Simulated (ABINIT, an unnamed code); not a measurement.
# SiC (Moissanite 3C): elastic constants by linear response, part 2 of 3

Wanted: the second derivatives of the energy of SiC (Moissanite 3C) by strain, field and displacement.

ABINIT 10.8.3; DFT LDA, scalar-relativistic, plane waves, PseudoDojo norm-conserving pseudopotentials.

So far. Step 5 (Linear response at Γ): The acoustic modes at Γ come out as far as 0.4 cm⁻¹ from zero, where they should vanish, a small numerical error; the Born charges miss their sum rule by 0.0016 e, which is good. The relaxed cell has a = 4.326 Å (conventional setting).

## (6) Zone-centre analysis

anaddb reads the merged derivatives, imposes the acoustic sum rule and charge neutrality, and adds the LO-TO term along chosen directions. Relaxed-ion constants follow from the clamped ones, the internal strain and the force constants.

Input file anaddb.abi:

```
ddb_filepath "gamma_DDB"
output_file "anaddb.abo"
outdata_prefix "anaddb"
asr 1
chneut 1
enunit 2
eivec 1
nph1l 1
qph1l 0.0 0.0 0.0 1.0
dieflag 3
nph2l 3
qph2l 
    1.0 0.0 0.0 0.0
    0.0 0.0 1.0 0.0
    1.0 1.0 1.0 0.0
elaflag 3
instrflag 1
piezoflag 3
```

Input file mrgddb.in:

```
gamma_DDB
merged
2
dfpt_gammao_DS2_DDB
gso_DDB
```

Launch:

```console
$ mrgddb < mrgddb.in > mrgddb.log
$ OMP_NUM_THREADS=1 anaddb anaddb.abi > anaddb.log
```

anaddb.abo, the main output file:

```text
[banners, grids, parts of the stress and lines that vanish by symmetry left out]
-outvars_anaddb: echo values of input variables ----------------------

 Flags :
[...]
Dielectric Tensor and Effective Charges
[...]
Effective charge tensors after
[...]
Phonon wavevector (reduced coordinates) :  0.00000  0.00000  0.00000
 Phonon energies in Hartree :
[...]
Phonon energies in meV     :
-  0.000000E+00  0.000000E+00  0.000000E+00  9.893885E+01  9.893885E+01
-  9.893885E+01
 Phonon frequencies in cm-1    :
-  0.000000E+00  0.000000E+00  0.000000E+00  7.979957E+02  7.979957E+02
-  7.979957E+02
 Phonon frequencies in Thz     :
-  0.000000E+00  0.000000E+00  0.000000E+00  2.392331E+01  2.392331E+01
-  2.392331E+01
 Phonon energies in Kelvin  :
-  0.000000E+00  0.000000E+00  0.000000E+00  1.148138E+03  1.148138E+03
-  1.148138E+03
[...]
-  1  0.00000000E+00  1.30686419E-06 -3.69884953E-03
-     0.00000000E+00  0.00000000E+00  0.00000000E+00
-  2  0.00000000E+00  1.30686444E-06 -3.69885024E-03
-     0.00000000E+00  0.00000000E+00  0.00000000E+00
[...]
-  1  0.00000000E+00  3.69884953E-03  1.30686419E-06
-     0.00000000E+00  0.00000000E+00  0.00000000E+00
-  2  0.00000000E+00  3.69885024E-03  1.30686444E-06
-     0.00000000E+00  0.00000000E+00  0.00000000E+00
[...]
-  1  3.69884976E-03  0.00000000E+00  0.00000000E+00
-     0.00000000E+00  0.00000000E+00  0.00000000E+00
-  2  3.69885048E-03  0.00000000E+00  0.00000000E+00
-     0.00000000E+00  0.00000000E+00  0.00000000E+00
[...]
-  1  2.54143070E-07  1.33978272E-07  2.41888530E-03
-     0.00000000E+00  0.00000000E+00  0.00000000E+00
-  2 -5.94266406E-07 -3.13283327E-07 -5.65611440E-03
-     0.00000000E+00  0.00000000E+00  0.00000000E+00
[...]
-  1  5.61162755E-07  2.41888525E-03 -1.34037229E-07
-     0.00000000E+00  0.00000000E+00  0.00000000E+00
-  2 -1.31217496E-06 -5.65611428E-03  3.13421185E-07
-     0.00000000E+00  0.00000000E+00  0.00000000E+00
[...]
-  1  2.41888524E-03 -5.61176833E-07 -2.54111981E-07
-     0.00000000E+00  0.00000000E+00  0.00000000E+00
-  2 -5.65611426E-03  1.31220788E-06  5.94193710E-07
-     0.00000000E+00  0.00000000E+00  0.00000000E+00
[...]
-     1         -0.000000    -0.000000     0.000000     0.000000
-     2         -0.000000    -0.000000    -0.000000     0.000000
-     3         -0.000000     0.000000     0.000000     0.000000
-     4          0.000375     0.000198     3.573844     3.573844
-     5          0.000829     3.573844    -0.000198     3.573844
-     6          3.573844    -0.000829    -0.000375     3.573844
[...]
-   1     Real    0.0000E+00  0.0000E+00  0.0000E+00  0.0000E+00  0.0000E+00  0.0000E+00  0.0000E+00
[...]
-   2     Real    0.0000E+00  0.0000E+00  0.0000E+00  0.0000E+00  0.0000E+00  0.0000E+00  0.0000E+00
[...]
-   3     Real    0.0000E+00  0.0000E+00  0.0000E+00  0.0000E+00  0.0000E+00  0.0000E+00  0.0000E+00
[...]
-   4     Real    5.3355E-12  1.4828E-12  4.8334E-04  2.8128E-12  5.0783E-08  2.6771E-08  4.8334E-04
[...]
-   5     Real    2.6014E-11  4.8334E-04  1.4841E-12  1.1213E-07 -6.2135E-12 -2.6783E-08  4.8334E-04
[...]
-   6     Real    4.8334E-04  2.6015E-11  5.3342E-12 -1.1213E-07 -5.0776E-08  1.1780E-11  4.8334E-04
[...]
Phonon at Gamma, with non-analyticity in the
[...]
Phonon energies in Hartree :
[...]
Phonon energies in meV     :
-  0.000000E+00  0.000000E+00  0.000000E+00  9.893885E+01  9.893885E+01
-  1.207318E+02
 Phonon frequencies in cm-1    :
-  0.000000E+00  0.000000E+00  0.000000E+00  7.979957E+02  7.979957E+02
-  9.737673E+02
 Phonon frequencies in Thz     :
-  0.000000E+00  0.000000E+00  0.000000E+00  2.392331E+01  2.392331E+01
-  2.919281E+01
 Phonon energies in Kelvin  :
-  0.000000E+00  0.000000E+00  0.000000E+00  1.148138E+03  1.148138E+03
-  1.401034E+03
[...]
-  1  0.00000000E+00  1.30316952E-06 -3.69884953E-03
-     0.00000000E+00  0.00000000E+00  0.00000000E+00
-  2  0.00000000E+00  1.30316977E-06 -3.69885025E-03
-     0.00000000E+00  0.00000000E+00  0.00000000E+00
[...]
Phonon at Gamma, with non-analyticity in the
[...]
Phonon energies in Hartree :
[...]
Phonon energies in meV     :
-  0.000000E+00  0.000000E+00  0.000000E+00  9.893885E+01  9.893885E+01
-  1.207318E+02
 Phonon frequencies in cm-1    :
-  0.000000E+00  0.000000E+00  0.000000E+00  7.979957E+02  7.979957E+02
-  9.737673E+02
 Phonon frequencies in Thz     :
-  0.000000E+00  0.000000E+00  0.000000E+00  2.392331E+01  2.392331E+01
-  2.919281E+01
 Phonon energies in Kelvin  :
-  0.000000E+00  0.000000E+00  0.000000E+00  1.148138E+03  1.148138E+03
-  1.401034E+03
[...]
Phonon at Gamma, with non-analyticity in the
[...]
Phonon energies in Hartree :
[...]
Phonon energies in meV     :
-  0.000000E+00  0.000000E+00  0.000000E+00  9.893885E+01  9.893885E+01
-  1.207318E+02
 Phonon frequencies in cm-1    :
-  0.000000E+00  0.000000E+00  0.000000E+00  7.979957E+02  7.979957E+02
-  9.737673E+02
 Phonon frequencies in Thz     :
-  0.000000E+00  0.000000E+00  0.000000E+00  2.392331E+01  2.392331E+01
-  2.919281E+01
 Phonon energies in Kelvin  :
-  0.000000E+00  0.000000E+00  0.000000E+00  1.148138E+03  1.148138E+03
-  1.401034E+03
[...]
-  1  7.96205502E-06 -3.69878462E-03 -2.04614646E-05
-     0.00000000E+00  0.00000000E+00  0.00000000E+00
-  2  7.96213527E-06 -3.69878526E-03 -2.04613899E-05
-     0.00000000E+00  0.00000000E+00  0.00000000E+00
[...]
-  1  3.69883720E-03  7.93181874E-06  5.49477723E-06
-     0.00000000E+00  0.00000000E+00  0.00000000E+00
-  2  3.69883783E-03  7.93174154E-06  5.49469957E-06
-     0.00000000E+00  0.00000000E+00  0.00000000E+00
[...]
-  1  4.58059705E-04  1.43474269E-03 -1.89280240E-03
-     0.00000000E+00  0.00000000E+00  0.00000000E+00
-  2 -1.07108762E-03 -3.35487953E-03  4.42596715E-03
-     0.00000000E+00  0.00000000E+00  0.00000000E+00
[...]
-  1  1.92115905E-03 -1.35727087E-03 -5.63888185E-04
-     0.00000000E+00  0.00000000E+00  0.00000000E+00
-  2 -4.49227392E-03  3.17372605E-03  1.31854788E-03
-     0.00000000E+00  0.00000000E+00  0.00000000E+00
[...]
Direction                     Dielectric constant
[...]
Elastic Tensor (clamped ion) (unit:10^2GP):
[...]
Elastic Tensor (relaxed ion) (unit:10^2GP):
[...]
Calculation of the tensor related to piezoelectric effetc
[...]
Proper piezoelectric constants (clamped ion) (unit:c/m^2)
[...]
Proper piezoelectric constants (relaxed ion) (unit:c/m^2)
[...]
0.00000000      0.04254434     -0.00000000
     -0.00000000     -0.00000000      0.04254431
-
```

Numbers from this step:

| Quantity | Value |
| --- | --- |
| mean static dielectric constant | 10.24 |
| highest mode moved by the LO-TO term | 973.8 cm⁻¹ |

No LO-TO term; unit eigenvectors of the mass-weighted matrix, from anaddb's displacements. Modes at Γ, with each element's share of the kinetic energy:

```
mode  frequency (cm⁻¹)  symmetry  Si %  C %
   1               0.0  acoustic    70   30
   2               0.0  acoustic    70   30
   3               0.0  acoustic    70   30
   4             798.0        T2    30   70
   5             798.0        T2    30   70
   6             798.0        T2    30   70
```

Displacements in mode 4 (798.0 cm⁻¹), the largest set to 1:
```
Si1  0.00  0.00  0.43
C2   0.00  0.00 -1.00
```

Trace of the oscillator strength, degenerate modes summed. Lines of the infrared spectrum (strongest = 100):

```
position (cm⁻¹)  lines merged  IR intensity, relative
            798             3                     100
```

Static dielectric tensor (ions relaxed, fixed cell):

```
10.24  0.00  0.00
 0.00 10.24  0.00
 0.00  0.00 10.24
```

C, clamped ions (GPa):

```
401.2 140.2 140.2   0.0   0.0   0.0
140.2 401.2 140.2   0.0   0.0   0.0
140.2 140.2 401.2   0.0   0.0   0.0
  0.0   0.0   0.0 284.2   0.0   0.0
  0.0   0.0   0.0   0.0 284.2   0.0
  0.0   0.0   0.0   0.0   0.0 284.2
```

C, relaxed ions (GPa):

```
401.2 140.2 140.2   0.0   0.0   0.0
140.2 401.2 140.2   0.0   0.0   0.0
140.2 140.2 401.2   0.0   0.0   0.0
  0.0   0.0   0.0 254.0   0.0   0.0
  0.0   0.0   0.0   0.0 254.0   0.0
  0.0   0.0   0.0   0.0   0.0 254.0
```

Piezoelectric e, clamped ions (C/m²). Tensor:

```
field along  xx  yy  zz       yz       xz       xy
          x   0   0   0  -0.9052        0        0
          y   0   0   0        0  -0.9052        0
          z   0   0   0        0        0  -0.9052
```

Piezoelectric e, relaxed ions (C/m²). Tensor:

```
field along  xx  yy  zz      yz      xz      xy
          x   0   0   0  0.0425       0       0
          y   0   0   0       0  0.0425       0
          z   0   0   0       0       0  0.0425
```

The rule moves no optical mode by more than 0.1 cm⁻¹.

## (7) The same in the unnamed code

A second program on the same cell, potentials, cutoff and meshes tests the implementation of the phonon response, not its convergence. Its field response is summed in its own way.

This step: DFT LDA, scalar-relativistic, plane waves, PseudoDojo norm-conserving pseudopotentials (unnamed code).

Input file input.yaml:

```yaml
crystal:
  lattice:
    - [0.0, 2.1628372774, 2.1628372774]
    - [2.1628372774, 0.0, 2.1628372774]
    - [2.1628372774, 2.1628372774, 0.0]
  atoms:
    - { symbol: Si, position: [0.0, 0.0, 0.0] }
    - { symbol: C, position: [0.25, 0.25, 0.25] }
kpoints:
  mp_grid: { grid: [12, 12, 12] }
hamiltonian:
  xc: lda
  pseudopotentials: { kind: nc, accuracy: standard }
scf:
  occupations: { method: fixed }
output:
  eigenvalues: true
basis:
  ecutwfc: 1006.821
phonons:
  method: dfpt
  dielectric: true
  rigid_motions: translations
```

Launch:

```console
$ dft run input.yaml --threads 8 --pin off --max-ram 16384MiB --backend cpu --events-out ev --progress --plain --runs-dir out
```

Log:

```text
Warning: basis.ecutwfc = 1006.821 eV is below the records' recommended 1115.666836 eV, and the density's cutoff is lower with it unless basis.ecutrho_ratio is high enough to keep the records' density cutoff: compare with a run at a higher cutoff
Engine: dft, aarch64-unknown-linux-gnu
Pseudopotentials: kind: nc
Pseudopotential: Si, nc, valence charge 4, recommended cutoff 435.38218 eV (normal), Si.nc.paw (PseudoDojo's, or run here from an input of PseudoDojo's; its table is named by hamiltonian.pseudopotentials.accuracy)
Pseudopotential: C, nc, valence charge 4, recommended cutoff 1115.666836 eV (normal), C.nc.paw (PseudoDojo's, or run here from an input of PseudoDojo's; its table is named by hamiltonian.pseudopotentials.accuracy)
Functional definition: SPW92
  exchange = slater_x
  correlation = pw_c
Crystal: 2 atoms, lattice volume = 20.235 Å³
Basis set: ecut = 1006.821 eV, 1459 PW (Γ), exchange–correlation on 64×64×64 points (8 copies of the dense FFT grid, shifted against one another)
Bands: 8, of which v1, the nominal top of the filled ones, is band 4 counted from 1 (3 counted from 0)
Symmetry: 24 space group operations
k-points: 280 of 1728 (irreducible under 4 space group operations, time reversal used)
Non-local potential: Si, projectors of the file, l = 0: 2, l = 1: 2, l = 2: 2
Non-local potential: C, projectors of the file, l = 0: 2, l = 1: 2
Initial density: superposition of atomic densities (chi_scale 0.1, normalization cell, long waves kept (reshape's long-wave potential 0.00 eV rms))
Initial wavefunctions: pseudopotential atomic-orbital guess
Functional: x = slater, c = lda
SCF iter   1: F=—  HF=-282.454891 eV  |F-HF|=—  |Δ(HF+E_count)|=         —  Δρ=1.48e-1  dr2=5.29e0  ethr=3.10e-3  ⟨swp⟩=4.6  Hψ=16002  notcnv=0  defer=524
preconditioner: auto → none  [insulator: Δε(μ)=3.439 eV  Ē_g=14.919 eV  n_scr=0 (ndim 8)  ℏωp=23.3 eV  f_vac=0.000  ε∞_Penn≈3.4]
SCF iter   2: F=—  HF=-280.834133 eV  |F-HF|=—  |Δ(HF+E_count)|=    1.62e0  Δρ=5.07e-2  dr2=3.33e-1  ethr=3.10e-3  ⟨swp⟩=3.1  Hψ=7331  notcnv=0  defer=526
SCF iter   3: F=—  HF=-280.740175 eV  |F-HF|=—  |Δ(HF+E_count)|=   9.40e-2  Δρ=1.93e-2  dr2=3.80e-2  ethr=3.10e-3  ⟨swp⟩=2.6  Hψ=4246  notcnv=0  defer=529
SCF iter   4: F=—  HF=-280.731160 eV  |F-HF|=—  |Δ(HF+E_count)|=   9.02e-3  Δρ=1.08e-3  dr2=1.14e-4  ethr=4.75e-4  ⟨swp⟩=2.0  Hψ=2661  notcnv=0  defer=539
SCF iter   5: F=—  HF=-280.731203 eV  |F-HF|=—  |Δ(HF+E_count)|=   4.38e-5  Δρ=1.72e-4  dr2=2.34e-6  ethr=1.42e-6  ⟨swp⟩=2.1  Hψ=3571  notcnv=0  defer=546
SCF iter   6: F=—  HF=-280.731203 eV  |F-HF|=—  |Δ(HF+E_count)|=   1.17e-7  Δρ=2.26e-5  dr2=5.39e-8  ethr=2.93e-8  ⟨swp⟩=2.0  Hψ=3138  notcnv=0  defer=10
SCF iter   7: F=—  HF=-280.731203 eV  |F-HF|=—  |Δ(HF+E_count)|=   7.99e-8  Δρ=2.20e-6  dr2=3.53e-10  ethr=6.73e-10  ⟨swp⟩=1.9  Hψ=3062  notcnv=0
SCF iter   8: F=-280.731203 eV  HF=-280.731203 eV  |F-HF|=1.42e-12  |Δ(HF+E_count)|=  8.99e-11  Δρ=1.49e-7  dr2=2.56e-12  ethr=1.25e-12  ⟨swp⟩=7.2  Hψ=13801  notcnv=0
SCF 1 converged in 8 iterations: F = -280.731203 eV  dr2 = 2.56e-12
NSCF: frozen V_eff on 1 k-points
DFPT response loops at Γ: preconditioner auto → none (the input reference at scf.mixing.eps_inf says where Resta's filter doesn't serve); β = 0.50; Broyden in place of MSR1
── the response to a field inside a basis, on 12×12×12 k-points: an SCF that follows is theirs, and a resumed run solves both again ──
Bands: 5, of which v1, the nominal top of the filled ones, is band 4 counted from 1 (3 counted from 0)
k-points: 182 of 1728 (irreducible under 6 space group operations, time reversal used)
Initial density: handed on by an earlier stage of this run
Initial wavefunctions: pseudopotential atomic-orbital guess (no wavefunctions were taken with the density)
Eigensolver: Dense (182 Hₖ)
SCF iter   1: F=—  HF=-280.732199 eV  |F-HF|=—  |Δ(HF+E_count)|=         —  Δρ=3.28e-4  dr2=1.78e-6  ethr=1.00e-1
preconditioner: auto → none  [insulator: Δε(μ)=1.473 eV  Ē_g=10.739 eV  n_scr=0 (ndim 8)  ℏωp=23.3 eV  f_vac=0.000  ε∞_Penn≈5.7]
SCF iter   2: F=—  HF=-280.732200 eV  |F-HF|=—  |Δ(HF+E_count)|=   1.33e-6  Δρ=1.66e-4  dr2=3.90e-7  ethr=2.22e-8
SCF iter   3: F=-280.732201 eV  HF=-280.732201 eV  |F-HF|=1.36e-8  |Δ(HF+E_count)|=   4.91e-7  Δρ=4.01e-5  dr2=6.71e-8  ethr=4.88e-9
SCF 1 converged in 3 iterations: F = -280.732201 eV  dr2 = 6.71e-8
DFPT response loops at Γ: mixed as the last ones told, above
SCF converged after 8 iterations
Free energy (F): -280.731203 eV
Harris-Foulkes:  -280.731203 eV  (|F-HF|=1.42e-12)
Internal energy: -280.731203 eV  (E = F + TS)
E sigma→0 (E₀):  -280.731203 eV
Fermi energy:    9.534346 eV
--- Per-component energies (eV) ---
  E_band       = 28.859161
  E_kinetic    = 162.495364
  E_local      = -92.272678  (includes V_loc(G=0)·N_el)
  E_nonlocal   = 8.012108
  E_hartree    = 31.218048
  E_xc         = -103.272098
  E_vxc        = -111.811716  (∫ρ·V_xc dr)
  E_ewald      = -286.911948
  E_smearing   = -0.000000  (= −TS)
  E_closure    = -0.000000  (closes the sum)
  Σ components = -280.731203   (vs F -280.731203, Δ=0.00e0)
--- Band table (eV; the first three rows and the last of 280) ---
  k-point 0: bands = ["-5.9664", "9.5343", "9.5343", "9.5343", "16.0849", "16.8919", "16.8919", "16.8919"]
  k-point 1: bands = ["-5.8278", "8.8132", "9.4382", "9.4382", "16.2628", "17.0692", "17.0692", "17.0852"]
  k-point 2: bands = ["-5.4158", "7.1641", "9.2005", "9.2005", "16.0429", "17.4117", "17.4117", "18.0271"]
  k-point 279: bands = ["-0.5041", "2.4591", "4.4113", "4.7351", "14.7192", "19.0914", "19.1142", "19.2803"]
--- Phonons (Γ-DFPT): 2 representative perturbations + reference, on 280 of 1728 k-points (Σ response iterations 6) ---
  k mesh reduced under 4 symmetry operations, with k and −k counted as one. Each operation leaves every solved perturbation unchanged. A smaller set is not considered because the run solves the response to a homogeneous field
  ASR residual: 1.011e-4 → 0.000e0 eV/Å²; symmetrization residual: 1.521e-9 eV/Å²
  ASR residual per site (eV/Å²): 4.26e-6 1.01e-4
  Γ frequencies (cm⁻¹): 0.00 0.00 0.00 798.01 798.01 798.01
  ε∞ (high-frequency dielectric tensor):
        6.869513    -0.000000     0.000000
       -0.000000     6.869513     0.000000
        0.000000     0.000000     6.869513
  ε⁰ (static dielectric tensor: ions relaxed, cell fixed):
       10.233248     0.000000     0.000000
        0.000000    10.233248    -0.000000
        0.000000    -0.000000    10.233248
  ε⁰ − ε∞ (ionic part):
        3.363735     0.000000     0.000000
        0.000000     3.363735    -0.000000
        0.000000    -0.000000     3.363735
  softest optical mode at Γ: 798.01 cm⁻¹; the repairs (sum rule, projections) moved no ω² at Γ by more than (1.51 cm⁻¹)²
  Born effective charges Z* (e; rows j = field, columns β = displacement):
    site 0:
         2.72230    0.00000    0.00000
        -0.00000    2.72230    0.00000
        -0.00000    0.00000    2.72230
    site 1:
        -2.72230   -0.00000   -0.00000
         0.00000   -2.72230   -0.00000
         0.00000   -0.00000   -2.72230
  Z* charge neutrality: 2.396e-4 e pre-enforcement
  solved inside a basis spanned on kpoints, on 12×12×12 k-points, its susceptibility summed on 16×16×16: ε∞ is read to err by 1.9e-2, Z* by 8.8e-3 e (field_mesh: kpoints solves on kpoints); Z* is corrected for what the basis lacks
  optical modes at Γ without the LO–TO term, one row a degenerate level:
      ω (cm⁻¹)  modes    IR ((D/Å)²/amu)
        798.01      3            60.9681
  optical modes at Γ + LO–TO along q̂ = [1.0000, 0.0000, 0.0000]:
      ω (cm⁻¹)  modes    IR ((D/Å)²/amu)
        798.01      2            40.6454
        973.99      1            20.3227
  optical modes at Γ + LO–TO along q̂ = [0.0000, 1.0000, 0.0000]:
      ω (cm⁻¹)  modes    IR ((D/Å)²/amu)
        798.01      2            40.6454
        973.99      1            20.3227
  optical modes at Γ + LO–TO along q̂ = [0.0000, 0.0000, 1.0000]:
      ω (cm⁻¹)  modes    IR ((D/Å)²/amu)
        798.01      2            40.6454
        973.99      1            20.3227
```

It took 13 s on 8 threads; peak memory 0.82 GiB; 94 s of CPU time.

This step gave:

```yaml
sum_rule_residual_before_enforcement: 1.01e-4 eV/Å²
miss_of_the_charge_sum_rule: 2.40e-4 e
estimated_error_of_the_dielectric_tensor: 0.01932
estimated_error_of_the_born_charges: 0.008781 e
highest_optical_zone_centre_mode_no_lo_to_term: 798.0 cm⁻¹
lowest_optical_zone_centre_mode: 798.0 cm⁻¹
mean_high_frequency_dielectric_constant: 6.870
largest_born_charge_in_size_third_of_the_trace: 2.722 e
mean_static_dielectric_constant: 10.23
highest_mode_moved_by_the_lo_to_term: 974.0 cm⁻¹
```

Transverse modes. Lines of the infrared spectrum (strongest = 100):

```
position (cm⁻¹)  label  IR intensity ((D/Å)²/amu), degenerate modes summed, relative
            798     T2                                                           100
```

## (8) Side by side: ABINIT PseudoDojo and the unnamed code, PseudoDojo

Worked out from the results:

| Item | Value |
| --- | --- |
| root-mean-square difference | 0.01 cm⁻¹ |
| largest difference | 0.01 cm⁻¹ |

Frequencies side by side, by row:

```
q (reciprocal lattice)  mode  ABINIT PseudoDojo (cm⁻¹)  unnamed, PseudoDojo (cm⁻¹)
                 0 0 0     1                         0                          0
                 0 0 0     2                         0                          0
                 0 0 0     3                         0                          0
                 0 0 0     4                       798                        798
                 0 0 0     5                       798                        798
                 0 0 0     6                       798                        798
```

The two runs side by side. Further quantities:

```
                                                                               quantity  ABINIT PseudoDojo  unnamed, PseudoDojo
                                                                                mean ε∞               6.88               6.869
largest Born charge in size (e; the first before, the second after the charge sum rule)              2.723               2.722
                                                       summed IR intensity ((D/Å)²/amu)              60.98               60.97
```

At the zone centre the largest difference (acoustic modes at Γ apart) is 0.001 % of the highest mode.

(Part 2 of 3 ends here.)

[Host names and launcher messages were left out of these logs when they were recorded.]

[Logs are printed without paths, hosts, clocks, repeated set-up lines and the standing remarks that a program may print on its own settings, such as how far it seeks lower states.]

[Hosts, paths, dates, database ids (printed as entryN), source tags and the programs' standing remarks are cut or masked in the printed files.]
